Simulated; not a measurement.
# GaS (layers cut from the bulk crystal): band gap by G0W0 on PBEsol

Aim: the quasiparticle gap of GaS (layers cut from the bulk crystal), starting from PBEsol.

Calculated with an electronic-structure code; PBEsol, then G0W0 on it, plane waves, PAW.

Most raw output is cut from this account.

## 1. Set-up

The cell holds 4 atoms: 2 S and 2 Ga. Its edges and angles: a = 3.604 Å, b = 3.604 Å, c = 36.300 Å, α = 90.0°, β = 90.0°, γ = 120.0°. It derives from GaS. Vacuum lies along c.

The start is a generated structure, not a measured one. In the band run's own cell and settings the largest force is 0.05 eV/Å. The Coulomb interaction is cut off across the vacuum.

The logs state that the PAW files were generated under PBE.

## 2. Relaxing the structure

The structure is relaxed first.

This step: DFT, PBEsol-D3(BJ), plane waves, PAW; PAW set soft_1.

File input.yaml:

```yaml
crystal:
  lattice:
    - [3.6036486935, 0.0, 0.0]
    - [-1.8018243468, 3.120851315, 0.0]
    - [0.0, 0.0, 36.3]
  atoms:
    - { symbol: S, position: [0.76194846, 0.23805154, 0.4370882053] }
    - { symbol: Ga, position: [0.0952818, 0.9047182, 0.4664421526] }
    - { symbol: Ga, position: [0.0952818, 0.9047182, 0.5335578474] }
    - { symbol: S, position: [0.42861513, 0.57138487, 0.5629117947] }
  periodic: [true, true, false]
kpoints:
  mp_grid: { grid: [6, 6, 1] }
hamiltonian:
  xc: pbesol
  dispersion: d3bj
  pseudopotentials: { kind: paw, paw: { folder: soft_1 }, xc_functional: pbe }
scf:
  occupations: { method: fermi_dirac, width: 0.02 }
relax:
  f_tol: 0.01
  max_steps: 100
  cell: {}
```

Started as:

```sh
$ dft run input.yaml --threads 4 --pin off --max-ram 17510MiB --backend cpu --events-out ev --progress --plain --runs-dir out
```

Wall time 6.1 s (4 threads of Arm Neoverse V2, shared host); peak memory 0.66 GiB.

Step by step:

```csv
step,energy less that of the first step (eV),largest force component (eV/Å),volume (Å³)
1,0.0000,0.0925,408.25
2,-0.0162,0.0874,399.67
3,-0.0177,0.1070,394.83
4,-0.0190,0.0039,395.74
5*,-0.0185,0.0039,395.74
```

Relaxation steps marked * repeat the geometry before them on a plane-wave basis chosen anew for their cell, so energy and pressure can jump there.

Forces are held to the 12 operations that the run works with; a distortion that breaks them can't arise in this run.

```csv
cell as run,before,after,change
a (Å),3.604,3.548,-1.5 %
b (Å),3.604,3.548,-1.5 %
```

The atoms that moved most (Å, along periodic axes as changes of fractional coordinates times the final cell, across vacuum about the mean position):

```csv
atom,dx,dy,dz,length
S1,0.000,0.000,-0.018,0.018
S4,0.000,0.000,0.018,0.018
Ga2,0.000,0.000,0.008,0.008
Ga3,0.000,0.000,-0.008,0.008
```

The relaxed structure:

```xyz
4
Lattice="3.5480 0.0000 0.0000 -1.7740 3.0727 0.0000 0.0000 0.0000 36.3000" Properties=species:S:1:pos:R:3
S     2.2811    0.7315   15.8481
Ga   -1.2669    2.7799   16.9400
Ga   -1.2669    2.7799   19.3600
S     0.5071    1.7557   20.4519
```

## 3. The PBEsol band structure

Levels along a band path and on the mesh show where this functional puts the band edges.

This step: DFT, PBEsol, plane waves, PAW; PAW set soft_1.

The cell differs from the one that the last finished run ended in (c 36.300 → 32.400 Å).

File input.yaml:

```yaml
crystal:
  lattice:
    - [3.5480362344, 0.0, 0.0]
    - [-1.7740181172, 3.0726895126, 0.0]
    - [0.0, 0.0, 32.4]
  atoms:
    - { symbol: S, position: [0.7619484642, 0.2380515358, 0.4289534017] }
    - { symbol: Ga, position: [0.0952817975, 0.9047182025, 0.4626543761] }
    - { symbol: Ga, position: [0.0952817975, 0.9047182025, 0.5373456239] }
    - { symbol: S, position: [0.4286151308, 0.5713848692, 0.5710465983] }
  periodic: [true, true, false]
kpoints:
  mp_grid: { grid: [6, 6, 1] }
  band_path:
    path:
      - [0, 0, 0]
      - [0.5, 0, 0]
      - [0.3333333333333, 0.3333333333333, 0]
      - [0, 0, 0]
    npoints: 10
hamiltonian:
  xc: pbesol
  pseudopotentials: { kind: paw, paw: { folder: soft_1 }, xc_functional: pbe }
scf:
  occupations: { method: fermi_dirac, width: 0.02 }
  n_extra_bands: 5
output:
  eigenvalues: true
  forces: true
  stress: true
  write_density: true
  write_potential: true
  elf: true
  volumetric_format: npy
```

Elapsed: 3.1 s, on 4 threads; peak memory 0.62 GiB.

Numbers from this step:

* filled bands: 19
* gap: 2.672 eV
* valence top at: k = (0.100, 0.100, 0.000)
* conduction bottom at: M
* least direct gap: 2.822 eV
* cell height: 32.4 Å
* thickness between outer atoms: 4.604 Å
* ionisation potential (top face): 6.263 eV
* electron affinity (top face): 3.591 eV

Over mesh and path the gap is 2.672 eV, from k = (0.100, 0.100, 0.000) to k = (0.500, 0.000, 0.000). The least direct gap found is 2.822 eV, at k = Γ. On the 6×6×1 mesh alone the same run gives 2.679 eV, so that mesh misses an edge of PBEsol: 2.679 − 2.672 = +0.007 eV.

Electronic bands along the path, in eV, zero at the top of the highest nominally filled band:

```csv
point,band 16,band 17,band 18,band 19,band 20,band 21,band 22,band 23
Γ,-0.75,-0.68,-0.68,-0.12,2.70,3.81,5.46,5.46
halfway,-2.45,-1.54,-1.36,-0.09,3.18,3.97,4.55,6.08
M,-2.57,-2.14,-1.91,-0.94,2.67,2.86,3.49,6.00
halfway,-3.26,-2.33,-2.14,-1.01,2.97,3.78,4.28,5.44
K,-4.11,-1.93,-1.93,-1.41,3.42,3.42,4.02,7.49
halfway,-2.34,-2.15,-2.11,-0.12,3.80,4.14,4.90,5.97
Γ,-0.75,-0.68,-0.68,-0.12,2.70,3.81,5.46,5.46
```

Electrostatic potential energy in the ca plane at fractional y = 0.905, with atoms of Ga within 0.2 Å of it. With pseudopotentials it is smooth inside the atoms' cores, unlike the true potential.

Values in eV, 5 rows by 16 columns, each cell a mean:
```
  0   0   0   0   0   0  -1  -6 -10  -9  -9 -10  -4  -1   0   0
  0   0   0   0   0   0  -2  -7  -5  -3  -3  -6  -6  -1   0   0
  0   0   0   0   0   0  -1  -6  -7  -4  -4  -7  -6  -1   0   0
  0   0   0   0   0   0  -1  -7  -6  -9  -9  -8  -4  -1   0   0
  0   0   0   0   0   0  -1  -9   6  -7  -3   1  -6  -1   0   0
```
Columns run along c (16.0 Å, from fractional 0.20 to 0.69 of the cell; values clipped at the 3rd and 97th percentile), rows up along a (3.5 Å). Atoms in or near the plane, at fractional coordinates: Ga at (0.46, 0.10), Ga at (0.54, 0.10).

Valence density in the ca plane at fractional y = 0.905, with atoms of Ga within 0.2 Å of it. It is the smooth field of the valence electrons, not physical close to the nuclei.

Ten steps, logarithmic in the rise over the least value, from '0' (0 e/Å³) to '9' (29 e/Å³), each cell a mean:
```
00000000000000000000012432111343110000000000
00000000000000000000111111000111111000000000
00000000000000000001111100000011111000000000
00000000000000000001111100000001111100000000
00000000000000000001111100000011111000000000
00000000000000000000111111001111111000000000
00000000000000000000013552112454210000000000
00000000000000000000015995223798310000000000
00000000000000000000015984223797310000000000
```
Columns run along c (16.0 Å, from fractional 0.20 to 0.69 of the cell), rows up along a (3.5 Å). Atoms in or near the plane, at fractional coordinates: Ga at (0.46, 0.10), Ga at (0.54, 0.10).

## 4. The quasiparticle correction

G0W0 replaces the xc potential by a self-energy built once from the orbitals of the start. Levels are corrected in the window of bands that the input names, at points of the mesh.

This step: G0W0 on PBEsol, plane waves, PAW; PAW set soft_1.

input.yaml, the sections that differ from step 3:

```yaml
kpoints:
  mp_grid: { grid: [6, 6, 1] }
scf:
  occupations: { method: fixed }
  convergence: { dr2_threshold: 1.0e-10 }
gw:
  n_empty_bands: 283
  ecut_chi: 50.0
  qp_bands: [v2, c2]
  qp_kpoints: band_edges
  screening: { model: contour_deformation }
# crystal, hamiltonian: as in step 3
# output: removed
```

Elapsed: 69 s, on 4 threads; peak memory 1.8 GiB.

Numbers from this step:

| Item | Value |
| --- | --- |
| bands summed | 302 |
| plane waves in the screening matrix | 265 |
| q-points in the mesh | 36 |
| G0W0 gap over the corrected points | 4.033 eV |
| k of the valence top | 0, 0.1667, 0 |
| k of the conduction bottom | 0, -0.5, 0 |
| starting gap on the mesh | 2.679 eV |
| Z at the valence top | 0.7668 |
| Z at the conduction bottom | 0.7889 |
| least direct G0W0 gap over the corrected points | 4.571 eV |

Over all 7 irreducible mesh points the G0W0 gap is 4.033 eV, from k = (0.000, 0.167, 0.000) to k = (0.000, -0.500, 0.000). The PBEsol gap of this run on the mesh is 2.679 eV. The two states that bound the G0W0 gap lie that far apart at the start, so the correction of the gap is 4.033 − 2.679 = +1.354 eV.

Labels follow the order of the start: v1 is the top filled band, c1 the lowest empty one; levels that stay degenerate share a row, the window can cut a multiplet, doubted levels are not marked in this list, bands outside the window were not corrected, and the list may be a part of the corrected levels. The levels before and after the correction (eV, zero at the valence-band top of each column):

```csv
,conduction bottom,valence top
Kohn-Sham,2.68,0.00
G0W0,4.03,0.00
```

```csv
,level,occupation,energy (eV)
Kohn-Sham,(0 0.167 0) v2,2,-1.034
Kohn-Sham,(0 0.167 0) v1,2,0.000
Kohn-Sham,(0 0.167 0) c1,0,3.557
Kohn-Sham,(0 0.167 0) c2,0,4.334
Kohn-Sham,(0 -0.5 0) v2,2,-1.901
Kohn-Sham,(0 -0.5 0) v1,2,-0.928
Kohn-Sham,(0 -0.5 0) c1,0,2.679
Kohn-Sham,(0 -0.5 0) c2,0,2.867
G0W0,(0 0.167 0) v2,2,-0.979
G0W0,(0 0.167 0) v1,2,0.000
G0W0,(0 0.167 0) c1,0,5.302
G0W0,(0 0.167 0) c2,0,6.096
G0W0,(0 -0.5 0) v2,2,-1.906
G0W0,(0 -0.5 0) v1,2,-0.936
G0W0,(0 -0.5 0) c1,0,4.033
G0W0,(0 -0.5 0) c2,0,4.597
```

The parts of the quasiparticle energy for the two states that bound the G0W0 gap, in eV on the run's own scale (QP = start + Σx + Σc − Vxc, with Σc at the quasiparticle energy):

```csv
edge,k,band,start,Σx,Σc,Vxc,Z,QP
valence top,"(0.000, 0.167, 0.000)",19,−6.270,−16.683,1.707,−14.367,0.767,−6.880
conduction bottom,"(0.000, -0.500, 0.000)",20,−3.591,−8.489,−3.135,−12.369,0.789,−2.846
```

## 5. Spin-orbit coupling

This run has two-component orbitals with spin-orbit coupling.

This step: DFT, PBEsol with spin-orbit coupling, plane waves, PAW; PAW set soft_1.

File input.yaml:

```yaml
crystal:
  lattice:
    - [3.5480362344, 0.0, 0.0]
    - [-1.7740181172, 3.0726895126, 0.0]
    - [0.0, 0.0, 32.4]
  atoms:
    - { symbol: S, position: [0.7619484642, 0.2380515358, 0.4289534017] }
    - { symbol: Ga, position: [0.0952817975, 0.9047182025, 0.4626543761] }
    - { symbol: Ga, position: [0.0952817975, 0.9047182025, 0.5373456239] }
    - { symbol: S, position: [0.4286151308, 0.5713848692, 0.5710465983] }
  periodic: [true, true, false]
kpoints:
  mp_grid: { grid: [6, 6, 1] }
  band_path:
    path:
      - [0.0, 0.0, 0.0]
      - [0.5, 0.0, 0.0]
      - [0.3333333333, 0.3333333333, 0.0]
      - [0.1, 0.1, 0.0]
    npoints: 1
hamiltonian:
  xc: pbesol
  pseudopotentials: { kind: paw_fr, paw: { folder: soft_1 }, xc_functional: pbe }
scf:
  occupations: { method: fixed }
  n_extra_bands: 10
magnetization:
  noncollinear: true
  spin_orbit: true
output:
  eigenvalues: true
  forces: true
  stress: true
  write_density: true
  write_potential: true
  elf: true
  volumetric_format: npy
```

Run time: 13 s. Hardware: 4 threads; peak memory 1.3 GiB.

This step gave:

- gap: 2.671 eV
- valence top at: k = (0.100, 0.100, 0.000)
- conduction bottom at: M
- least direct gap: 2.819 eV
- cell height: 32.4 Å
- thickness between outer atoms: 4.604 Å
- ionisation potential (top face): 6.262 eV
- electron affinity (top face): 3.591 eV

Over mesh and listed points the gap is 2.671 eV, from k = (0.100, 0.100, 0.000) to k = (0.500, 0.000, 0.000). The least direct gap found is 2.819 eV, at k = Γ. On the 6×6×1 mesh alone the same run gives 2.678 eV, so that mesh misses an edge of PBEsol+SOC: 2.678 − 2.671 = +0.007 eV. PBEsol+SOC against PBEsol: 2.671 − 2.672 = −0.001 eV, with the same mesh, set of files (read in its fully relativistic form for the spin-orbit run) and cutoff, and both edges at the same k points. The spin-orbit run sees mesh and listed points alone, so its gap is an upper bound: the coupling can move an edge off these points, and the change over the zone, its sign included where it is small, is not known.

## 6. The runs together

Each gap is the least one over the points named; times are wall times on shared hosts, not benchmarks. A G0W0 time includes the run's own self-consistent start. Runs with listed points see these and the mesh alone, so an edge that moves elsewhere is missed. Rows marked * are further runs, not shown as steps, whose inputs differ from the G0W0 step on the same start in the columns given; solver thresholds can differ too. Symmetry makes (0.500, 0.000, 0.000) and (0.000, -0.500, 0.000) one point.

```csv
level,mesh,"files, cutoff","bands summed, screening",points,gap (eV),valence top,conduction bottom,least direct gap (eV),time
PBEsol,6×6×1,"soft_1 PAW, 420 eV",-,mesh and path,2.672,"(0.100, 0.100, 0.000)","(0.500, 0.000, 0.000)",2.822,3.1 s
PBEsol+SOC,6×6×1,"soft_1 PAW, 420 eV",-,mesh and listed points,2.671,"(0.100, 0.100, 0.000)","(0.500, 0.000, 0.000)",2.819,13 s
G0W0@PBEsol*,6×6×1,"soft_1 PAW, 420 eV","137, 28 eV",all 7 irreducible mesh points,3.966,"(0.000, 0.167, 0.000)","(0.000, -0.500, 0.000)",4.560,24 s
G0W0@PBEsol,6×6×1,"soft_1 PAW, 420 eV","302, 50 eV",all 7 irreducible mesh points,4.033,"(0.000, 0.167, 0.000)","(0.000, -0.500, 0.000)",4.571,69 s
```

## 7. Results

```
PBEsol gap over mesh and path                      : 2.672 eV, from k = (0.100, 0.100, 0.000) to k = (0.500, 0.000, 0.000)
G0W0@PBEsol gap over all 7 irreducible mesh points : 4.033 eV, from k = (0.000, 0.167, 0.000) to k = (0.000, -0.500, 0.000)
PBEsol+SOC gap over mesh and listed points         : 2.671 eV
GW settings                                        : 6×6×1 mesh, 283 empty bands, screening to 50 eV, PAW set soft_1 files
known limits                                       : finite bands, screening cutoff and k mesh; no spin-orbit coupling in G0W0; d shells not analysed; screening cutoff under 40 eV in some runs
```

Over all 7 irreducible mesh points the G0W0 gap is 4.033 eV, from k = (0.000, 0.167, 0.000) to k = (0.000, -0.500, 0.000). The PBEsol gap of this run on the mesh is 2.679 eV. The two states that bound the G0W0 gap lie that far apart at the start, so the correction of the gap is 4.033 − 2.679 = +1.354 eV. The valence state moves by −6.880 − (−6.270) = −0.610 eV and the conduction state by −2.846 − (−3.591) = +0.745 eV, on the run's own scale; with 137 bands the edge states move by −0.360 and +0.927 eV, so the split between the edges depends on the bands and cutoff. Over mesh and path, PBEsol puts the valence top at k = (0.100, 0.100, 0.000), where no G0W0 correction was computed. The G0W0 gap over the whole zone is therefore not known from this run; at its settings it can only be equal to or under the 4.033 eV found, and no correction is carried over from another point. For the start itself the gap is 2.672 eV over mesh and path and 2.679 eV on the mesh of the G0W0 run. From 137 bands and 28 eV to 302 bands and 50 eV the gap moves by 4.033 − 3.966 = +0.067 eV; bands and screening cutoff rise together, so their parts are not told apart. Two runs can't test a law of convergence, so the limit is not known. PBEsol+SOC against PBEsol: 2.671 − 2.672 = −0.001 eV, with the same mesh, set of files (read in its fully relativistic form for the spin-orbit run) and cutoff, and both edges at the same k points. The spin-orbit run sees mesh and listed points alone, so its gap is an upper bound: the coupling can move an edge off these points, and the change over the zone, its sign included where it is small, is not known. What spin-orbit coupling does to the G0W0 levels was not computed, so no sum with the G0W0 gap is formed. The G0W0 runs are scalar-relativistic. One-shot GW is known to converge slowly in bands for compounds with shallow d shells. The cell holds Ga; the filling of the d shell and its place against the gap were not analysed here. No pair of G0W0 runs that differ in the mesh alone is shown (6×6×1 is a supercell whose nearest images lie 21 Å apart), so the error from the mesh is not known here. G0W0 is shown with one set of atomic data (soft_1 PAW), so the error from the files is not known here. A screening cutoff under 40 eV is crude: G0W0@PBEsol with 137 bands at 28 eV.

[Paths, hosts, dates, memory and timing lines, banners, echoed tables and standing remarks are left out of the program output.]

[Logs are printed without paths, hosts, clocks, repeated set-up lines and the standing remarks that a program may print on its own settings, such as how far it seeks lower states.]

[Runs of the session that timed out or met a known fault of the program may be left out.]

[Cells called generated may have been cut or substituted from an entry of the Crystallography Open Database or the Materials Project.]

[Hosts, paths, dates, database ids (printed as entryN), source tags and the programs' standing remarks are cut or masked in the printed files.]
